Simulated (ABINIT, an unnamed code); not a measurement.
# LiGeN (P6_3mc): G0W0 on several meshes in ABINIT

Aim: the GW shift of LiGeN (P6_3mc) against the k mesh.

Program: ABINIT 10.8.3. Level of theory: PBE and many-body steps on it, plane waves. Results are calculated unless marked as measured.

**1. Set-up**

It takes space group P6_3mc (No. 186, hexagonal). Conventional cell: a = 3.012 Å, b = 3.012 Å, c = 9.419 Å, α = 90.00°, β = 90.00°, γ = 120.00°. Nearest to Li lie 3 N at 2.18 Å. Nearest to Ge lie 3 N at 2.00 Å. Nearest to N lie 3 Ge at 2.00 Å and 3 Li at 2.18 Å. Farther neighbours and most contacts between anions are not listed.

The cell and positions are those that the Materials Project relaxed with its own functionals (PBE, PBE+U or r2SCAN), kept fixed.

**2. Empty states on the mesh, 3×3×1 mesh, 156 bands**

This step: ABINIT 10.8.3; DFT, PBE, plane waves, norm-conserving pseudopotentials.

The sums over transitions need many empty states on a uniform mesh; this step solves for them.

Input file run.abi:

```
acell 3*1.0 Angstrom
rprim 
  3.012408535488 -0.000000000022 0.000000000000
  -1.506204267725 2.608822318321 0.000000000000
  0.000000000000 0.000000000000 9.419459000000
ntypat 3
znucl 3 32 7
natom 6
typat 1 1 2 2 3 3
xred 
  0.666666666667 0.333333333333 0.743392000000
  0.333333333333 0.666666666667 0.243392000000
  -0.000000000000 -0.000000000000 0.498023000000
  -0.000000000000 -0.000000000000 0.998023000000
  0.333333333333 0.666666666667 0.603223000000
  0.666666666667 0.333333333333 0.103223000000
pp_dirpath "pseudos"
pseudos "Li.upf, Ge.upf, N.upf"
ecut 36
ngkpt 3 3 1
nshiftk 1
shiftk 0 0 0
kptopt 1
chksymbreak 0
iscf -2
irdden 1
istwfk *1
nband 156
nbdbuf 14
tolwfr 1e-09
nstep 60
prtvol 0
indata_prefix "in"
outdata_prefix "out"
tmpdata_prefix "tmp"
```

Launch:

```sh
$ OMP_NUM_THREADS=1 mpirun -n 4 abinit run.abi > log
```

Numbers of over 12 decimals in the logs are rounded to 6 here.

Log:

```text
.Version 10.8.3 of ABINIT. v10.8.2 released Aug 2026.

 Symmetries : space group P6_3 m c (#186); Bravais hP (primitive hexag.)
[... echo of the input left out ...]
== DATASET  1 ==================================================================
-   mpi_nproc: 4, omp_nthreads: 1 (-1 if OMP is not activated)
-    --> not optimal distribution: autoparal keyword recommended in input file <--

--- !DatasetInfo
iteration_state: {dtset: 1, }
dimensions: {natom: 6, nkpt: 3, mband: 156, nsppol: 1, nspinor: 1, nspden: 1, mpw: 5227, }
cutoff_energies: {ecut:  36.0, pawecutdg:  -1.0, }
[...]
2.75988    2.75988    2.75990    2.76613    2.80998    2.80998    2.81160    2.81160
   2.81637    2.83694    2.84511    2.84511    2.85062    2.85062    2.88519    2.89445
   2.89449    2.90300    2.92175    2.92243
 prteigrs : prtvol=0 or 1, do not print more k-points.

== END DATASET(S) ==============================================================
================================================================================

 -outvars: echo values of variables after computation  --------
            nband         156
             nkpt           3
          spgroup         186
 [... the other variables as echoed above ...]

 Calculation completed.
```

Wall time 27 s (4 MPI ranks of Arm Neoverse V2, shared host); peak memory 0.36 GiB; 1.8 min of CPU time.

This step gave:

```
gap                                                           : 2.611 eV
k of the valence top                                          : 0.3333, 0.3333, 0
k of the conduction bottom                                    : 0.3333, 0.3333, 0
least direct gap                                              : 2.611 eV
k points computed                                             : 3
lowest point of the top converged band, above the valence top : 71.8925 eV
```

On this mesh the gap is 2.611 eV.

The density comes from a self-consistent run that is not shown.

**3. Screening, 3×3×1 mesh, 71 bands, screening to 114.3 eV**

The RPA dielectric matrix is built and inverted for each q.

This step: RPA screening on PBE, plane waves, norm-conserving pseudopotentials.

run.abi, as its differences from that of step 2:

```diff
@@ -24,10 +24,11 @@
 chksymbreak 0
-iscf -2
-irdden 1
 istwfk *1
-nband 156
-nbdbuf 14
-tolwfr 1e-09
-nstep 60
-prtvol 0
+occopt 1
+irdwfk 1
+optdriver 3
+nband 71
+ecuteps 4.2
+inclvkb 2
+awtr 1
+symchi 1
 indata_prefix "in"
```

Log:

```text
.Version 10.8.3 of ABINIT. v10.8.2 released Aug 2026.

 Symmetries : space group P6_3 m c (#186); Bravais hP (primitive hexag.)
[... echo of the input left out ...]
== DATASET  1 ==================================================================
-   mpi_nproc: 4, omp_nthreads: 1 (-1 if OMP is not activated)

--- !DatasetInfo
iteration_state: {dtset: 1, }
dimensions: {natom: 6, nkpt: 3, mband: 71, nsppol: 1, nspinor: 1, nspden: 1, mpw: 5227, }
cutoff_energies: {ecut:  36.0, pawecutdg:  -1.0, }
electrons: {nelect:   4.40000000E+01, charge:   0.00000000E+00, occopt:   1.00000000E+00, tsmear:   1.00000000E-02, }

 SCREENING: Calculation of the susceptibility and dielectric matrices

 Based on a program developped by R.W. Godby, V. Olevano, G. Onida, and L. Reining.
 Incorporated in ABINIT by V. Olevano, G.-M. Rignanese, and M. Torrent.
.Using double precision arithmetic ; gwpc =  8

[... cell and pseudopotentials left out ...]
--------------------------------------------------------------------------------

 ==== K-mesh for the wavefunctions ====
 Number of points in the irreducible wedge :     3
[... list of points left out ...]
 Together with 12 symmetry operations and time-reversal symmetry
 yields     9 points in the full Brillouin Zone.

 ==== Q-mesh for the screening function ====
 Number of points in the irreducible wedge :     3
[... list of points left out ...]
 Together with 12 symmetry operations and time-reversal symmetry
 yields     9 points in the full Brillouin Zone.

 setmesh: FFT mesh size selected  =    18x   18x   72
          total number of points  =        23328

 vcoul_init : cutoff-mode = AUXILIARY_FUNCTION
 q-points for optical limit:   1
     1)      0.000010    0.000020    0.000030

- screening: taking advantage of time-reversal symmetry
- Maximum band index for partially occupied states nbvw = 22
- Remaining bands to be divided among processors   nbcw = 49
- Number of bands treated by each node ~12

 Number of electrons calculated from density =   44.0000; Expected =   44.0000
 average of density, n =  0.088079
 r_s =    1.3943
 omega_plasma =   28.6280 [eV]

 calculating chi0 at frequencies [eV] :
  1    0.000000E+00    0.000000E+00
  2    0.000000E+00    2.862803E+01

--------------------------------------------------------------------------------
  q-point number  1        q = ( 0.000000, 0.000000, 0.000000) [r.l.u.]
--------------------------------------------------------------------------------
[... chi0 elements left out ...]
 For q-point:  0.000010 0.000020 0.000030
  dielectric constant =  11.9728
  dielectric constant without local fields =  13.5160

  Average fulfillment of the sum rule on Im[epsilon] for q-point    1 :     43.45  [%]
[... wings left out ...]
  q-point number  2        q = ( 0.333333, 0.000000, 0.000000) [r.l.u.]
--------------------------------------------------------------------------------
[... chi0 elements left out ...]
  Average fulfillment of the sum rule on Im[epsilon] for q-point    2 :     41.83  [%]

 [... 1 further q-points ...]
```

It took 6.8 s on 4 MPI ranks; peak memory 0.65 GiB; 27 s of CPU time.

This step gave:

| Property | Result |
| --- | --- |
| ε∞ with local fields, on this mesh, along the program's q direction | 11.97 |
| the same without local fields | 13.52 |
| plasma frequency | 28.63 eV |
| plane waves in the screening matrix | 215 |

Local fields lower ε∞ by 11 %. On a Γ-centred mesh this coarse the value itself is usually too large, while a short band sum pulls it down.

**4. 3×3×1**

The self-energy is evaluated for the states that the input lists, and the levels follow from it, in one-shot runs by the linearised quasiparticle equation.

This step: G0W0 on PBE, plane waves, norm-conserving pseudopotentials.

run.abi, as its differences from that of step 3:

```diff
@@ -27,8 +27,17 @@
 irdwfk 1
-optdriver 3
+optdriver 4
 nband 71
+gwcalctyp 0
+ecutsigx 36
+symsigma 1
+nkptgw 2
+kptgw 
+  0.3333333333 0.3333333333 0.0000000000
+  0.0000000000 0.0000000000 0.0000000000
+bdgw 
+  21 24
+  18 24
 ecuteps 4.2
-inclvkb 2
-awtr 1
-symchi 1
+irdscr 1
+ppmodel 1
 indata_prefix "in"
```

Log:

```text
.Version 10.8.3 of ABINIT. v10.8.2 released Aug 2026.

 Symmetries : space group P6_3 m c (#186); Bravais hP (primitive hexag.)
[... echo of the input left out ...]
== DATASET  1 ==================================================================
-   mpi_nproc: 4, omp_nthreads: 1 (-1 if OMP is not activated)

--- !DatasetInfo
iteration_state: {dtset: 1, }
dimensions: {natom: 6, nkpt: 3, mband: 71, nsppol: 1, nspinor: 1, nspden: 1, mpw: 5227, }
cutoff_energies: {ecut:  36.0, pawecutdg:  -1.0, }
electrons: {nelect:   4.40000000E+01, charge:   0.00000000E+00, occopt:   1.00000000E+00, tsmear:   1.00000000E-02, }

 SIGMA: Calculation of the GW corrections

 Based on a program developped by R.W. Godby, V. Olevano, G. Onida, and L. Reining.
 Incorporated in ABINIT by V. Olevano, G.-M. Rignanese, and M. Torrent.
.Using double precision arithmetic ; gwpc =  8

[... cell and pseudopotentials left out ...]
--------------------------------------------------------------------------------

 ==== K-mesh for the wavefunctions ====
 Number of points in the irreducible wedge :     3
[... list of points left out ...]
 Together with 12 symmetry operations and time-reversal symmetry
 yields     9 points in the full Brillouin Zone.

 ==== Q-mesh for screening function ====
 Number of points in the irreducible wedge :     3
[... list of points left out ...]
 Together with 12 symmetry operations and time-reversal symmetry
 yields     9 points in the full Brillouin Zone.

 vcoul_init : cutoff-mode = AUXILIARY_FUNCTION
 q-points for optical limit:   1
     1)      0.000010    0.000020    0.000030
 setmesh: FFT mesh size selected  =    27x   27x  100
          total number of points  =        72900

 Number of electrons calculated from density =   44.0000; Expected =   44.0000
 average of density, n =  0.088079
 r_s =    1.3943
 omega_plasma =   28.6280 [eV]

 === KS Band Gaps ===
  >>>> For spin  1
   Minimum direct gap =   2.6112 [eV], located at k-point      :   0.3333  0.3333  0.0000
   Fundamental gap    =   2.6112 [eV], Top of valence bands at :   0.3333  0.3333  0.0000
                                       Bottom of conduction at :   0.3333  0.3333  0.0000
 SIGMA fundamental parameters:
 PLASMON POLE MODEL  1
 number of plane-waves for SigmaX                 5227
 number of plane-waves for SigmaC and W            215
 number of plane-waves for wavefunctions          5227
 number of bands                                    71
 number of independent spin polarizations            1
 number of spinorial components                      1
 number of k-points in IBZ                           3
 number of q-points in IBZ                           3
 number of symmetry operations                      12
 number of k-points in BZ                            9
 number of q-points in BZ                            9
 number of frequencies for dSigma/dE                 9
 frequency step for dSigma/dE [eV]                0.25
 number of omega for Sigma on real axis              0
 max omega for Sigma on real axis  [eV]           0.00
 zcut for avoiding poles [eV]                     0.10

 EPSILON^-1 parameters (SCR file):
 dimension of the eps^-1 matrix on file            215
 dimension of the eps^-1 matrix used               215
 number of plane-waves for wavefunctions          5227
 number of bands                                    71
 number of q-points in IBZ                           3
 number of frequencies                               2
 number of real frequencies                          1
 number of imag frequencies                          1

 matrix elements of self-energy operator (all in [eV])

 Perturbative Calculation

--- !SelfEnergy_ee
iteration_state: {dtset: 1, }
kpoint     : [   0.333,    0.333,    0.000, ]
spin       : 1
KS_gap     :    2.611
QP_gap     :    3.680
Delta_QP_KS:    1.069
data: !SigmaeeData |
     Band     E0 <VxcDFT>   SigX SigC(E0)      Z dSigC/dE  Sig(E)    E-E0       E
       21   2.661 -12.067 -15.215   2.416   0.789  -0.267 -12.645  -0.578   2.082
       22   3.782 -13.602 -16.551   2.409   0.787  -0.271 -14.026  -0.425   3.358
       23   6.394 -11.545  -7.315  -3.425   0.800  -0.250 -10.901   0.644   7.038
       24   6.394 -11.545  -7.315  -3.425   0.800  -0.250 -10.901   0.644   7.038

--- !SelfEnergy_ee
iteration_state: {dtset: 1, }
kpoint     : [   0.000,    0.000,    0.000, ]
spin       : 1
KS_gap     :    2.863
QP_gap     :    3.304
Delta_QP_KS:    0.441
data: !SigmaeeData |
     Band     E0 <VxcDFT>   SigX SigC(E0)      Z dSigC/dE  Sig(E)    E-E0       E
       18   2.830 -17.416 -21.052   4.172   0.760  -0.316 -17.008   0.407   3.237
       19   2.830 -17.416 -21.052   4.172   0.760  -0.316 -17.008   0.407   3.237
       20   2.831 -17.416 -21.052   4.172   0.760  -0.316 -17.008   0.408   3.239
       21   2.831 -17.416 -21.052   4.172   0.760  -0.316 -17.008   0.408   3.239
       22   3.645 -14.894 -17.982   3.224   0.770  -0.300 -14.790   0.104   3.749
       23   6.507 -12.738  -8.133  -3.921   0.798  -0.253 -12.193   0.546   7.053
       24   7.465 -13.785  -8.696  -4.064   0.792  -0.263 -12.973   0.812   8.277

== END DATASET(S) ==============================================================
================================================================================

 -outvars: echo values of variables after computation  --------
           etotal      0.0000000000E+00
            nband          71
             nkpt           3
          spgroup         186
 [... the other variables as echoed above ...]

 Calculation completed.
```

Wall time 4.9 s (4 MPI ranks); peak memory 0.43 GiB.

This step gave:

* G0W0 gap on the points computed: 3.289 eV
* starting gap on the mesh: 2.611 eV
* k of the valence top: 0, 0, 0
* k of the conduction bottom: 0.3333, 0.3333, 0
* Z at the valence top: 0.77
* Z at the conduction bottom: 0.8
* least direct G0W0 gap on the computed points: 3.304 eV

The gap on the mesh goes from 2.61 eV to 3.29 eV, a correction of +0.68 eV.

**5. Empty states on the mesh, 6×6×2 mesh, 77 bands**

This step: DFT, PBE, plane waves, norm-conserving pseudopotentials.

run.abi, as its differences from that of step 4:

```diff
@@ -19,3 +19,3 @@
 ecut 36
-ngkpt 3 3 1
+ngkpt 6 6 2
 nshiftk 1
@@ -24,20 +24,10 @@
 chksymbreak 0
+iscf -2
+irdden 1
 istwfk *1
-occopt 1
-irdwfk 1
-optdriver 4
-nband 71
-gwcalctyp 0
-ecutsigx 36
-symsigma 1
-nkptgw 2
-kptgw 
-  0.3333333333 0.3333333333 0.0000000000
-  0.0000000000 0.0000000000 0.0000000000
-bdgw 
-  21 24
-  18 24
-ecuteps 4.2
-irdscr 1
-ppmodel 1
+nband 77
+nbdbuf 6
+tolwfr 1e-09
+nstep 60
+prtvol 0
 indata_prefix "in"
```

Log:

```text
.Version 10.8.3 of ABINIT. v10.8.2 released Aug 2026.

 Symmetries : space group P6_3 m c (#186); Bravais hP (primitive hexag.)
[... echo of the input left out ...]
== DATASET  1 ==================================================================
-   mpi_nproc: 4, omp_nthreads: 1 (-1 if OMP is not activated)

--- !DatasetInfo
iteration_state: {dtset: 1, }
dimensions: {natom: 6, nkpt: 14, mband: 77, nsppol: 1, nspinor: 1, nspden: 1, mpw: 5227, }
cutoff_energies: {ecut:  36.0, pawecutdg:  -1.0, }
[...]
1.11885    1.11885    1.12869    1.14355    1.14355    1.24144    1.28444    1.32552
   1.33226    1.33226    1.35008    1.43009    1.43009    1.43686    1.50353    1.53261
   1.53261    1.54705    1.54705    1.61114    1.61122
 prteigrs : prtvol=0 or 1, do not print more k-points.

== END DATASET(S) ==============================================================
================================================================================

 -outvars: echo values of variables after computation  --------
            nband          77
             nkpt          14
          spgroup         186
 [... the other variables as echoed above ...]

 Calculation completed.
```

Elapsed: 33 s, on 4 MPI ranks; peak memory 0.4 GiB; 2.2 min of CPU time.

Numbers from this step:

| Item | Value |
| --- | --- |
| gap | 1.459 eV |
| k of the valence top | 0.1667, 0.1667, 0 |
| k of the conduction bottom | 0.5, 0, 0 |
| least direct gap | 2.440 eV |
| k points computed | 14 |
| lowest point of the top converged band, above the valence top | 35.84 eV |

On this mesh the gap is 1.459 eV.

**6. Screening, 6×6×2 mesh, 71 bands, screening to 114.3 eV**

This step: RPA screening on PBE, plane waves, norm-conserving pseudopotentials.

run.abi, as its differences from that of step 5:

```diff
@@ -24,10 +24,11 @@
 chksymbreak 0
-iscf -2
-irdden 1
 istwfk *1
-nband 77
-nbdbuf 6
-tolwfr 1e-09
-nstep 60
-prtvol 0
+occopt 1
+irdwfk 1
+optdriver 3
+nband 71
+ecuteps 4.2
+inclvkb 2
+awtr 1
+symchi 1
 indata_prefix "in"
```

Log:

```text
.Version 10.8.3 of ABINIT. v10.8.2 released Aug 2026.

 Symmetries : space group P6_3 m c (#186); Bravais hP (primitive hexag.)
[... echo of the input left out ...]
== DATASET  1 ==================================================================
-   mpi_nproc: 4, omp_nthreads: 1 (-1 if OMP is not activated)

--- !DatasetInfo
iteration_state: {dtset: 1, }
dimensions: {natom: 6, nkpt: 14, mband: 71, nsppol: 1, nspinor: 1, nspden: 1, mpw: 5227, }
cutoff_energies: {ecut:  36.0, pawecutdg:  -1.0, }
electrons: {nelect:   4.40000000E+01, charge:   0.00000000E+00, occopt:   1.00000000E+00, tsmear:   1.00000000E-02, }

 SCREENING: Calculation of the susceptibility and dielectric matrices

 Based on a program developped by R.W. Godby, V. Olevano, G. Onida, and L. Reining.
 Incorporated in ABINIT by V. Olevano, G.-M. Rignanese, and M. Torrent.
.Using double precision arithmetic ; gwpc =  8

[... cell and pseudopotentials left out ...]
--------------------------------------------------------------------------------

 ==== K-mesh for the wavefunctions ====
 Number of points in the irreducible wedge :    14
[... list of points left out ...]
 Together with 12 symmetry operations and time-reversal symmetry
 yields    72 points in the full Brillouin Zone.

 ==== Q-mesh for the screening function ====
 Number of points in the irreducible wedge :    14
[... list of points left out ...]
 Together with 12 symmetry operations and time-reversal symmetry
 yields    72 points in the full Brillouin Zone.

 setmesh: FFT mesh size selected  =    18x   18x   72
          total number of points  =        23328

 vcoul_init : cutoff-mode = AUXILIARY_FUNCTION
 q-points for optical limit:   1
     1)      0.000010    0.000020    0.000030

- screening: taking advantage of time-reversal symmetry
- Maximum band index for partially occupied states nbvw = 22
- Remaining bands to be divided among processors   nbcw = 49
- Number of bands treated by each node ~12

 Number of electrons calculated from density =   44.0000; Expected =   44.0000
 average of density, n =  0.088079
 r_s =    1.3943
 omega_plasma =   28.6280 [eV]

 calculating chi0 at frequencies [eV] :
  1    0.000000E+00    0.000000E+00
  2    0.000000E+00    2.862803E+01

--------------------------------------------------------------------------------
  q-point number  1        q = ( 0.000000, 0.000000, 0.000000) [r.l.u.]
--------------------------------------------------------------------------------
[... chi0 elements left out ...]
 For q-point:  0.000010 0.000020 0.000030
  dielectric constant =   8.2901
  dielectric constant without local fields =   9.2544

  Average fulfillment of the sum rule on Im[epsilon] for q-point    1 :     43.38  [%]
[... wings left out ...]
  q-point number  2        q = ( 0.166667, 0.000000, 0.000000) [r.l.u.]
--------------------------------------------------------------------------------
[... chi0 elements left out ...]
  Average fulfillment of the sum rule on Im[epsilon] for q-point    2 :     47.91  [%]

 [... 12 further q-points ...]
```

The job ended after 67 s (4 MPI ranks; peak memory 1.3 GiB; 4.4 min of CPU time).

This step gave:

- ε∞ with local fields, on this mesh, along the program's q direction: 8.290
- the same without local fields: 9.254
- plasma frequency: 28.63 eV
- plane waves in the screening matrix: 215

(Continued in part 2 of 2.)

[Paths, hosts, dates, memory and timing lines, banners, echoed tables and standing remarks are left out of the program output.]

[Logs are printed without paths, hosts, clocks, repeated set-up lines and the standing remarks that a program may print on its own settings, such as how far it seeks lower states.]

[Runs of the session that timed out or met a known fault of the program may be left out.]

[Hosts, paths, dates, database ids (printed as entryN), source tags and the programs' standing remarks are cut or masked in the printed files.]

[G0W0 gaps are taken among the corrected bands and points alone; a level outside them can change the order at an edge.]

[Where the unnamed code stands beside ABINIT at settings called matched, ABINIT's density can come from a denser mesh and the files from another edition; pairs whose starting gaps differed by over 0.03 eV were left out, so agreement reads better than it is.]
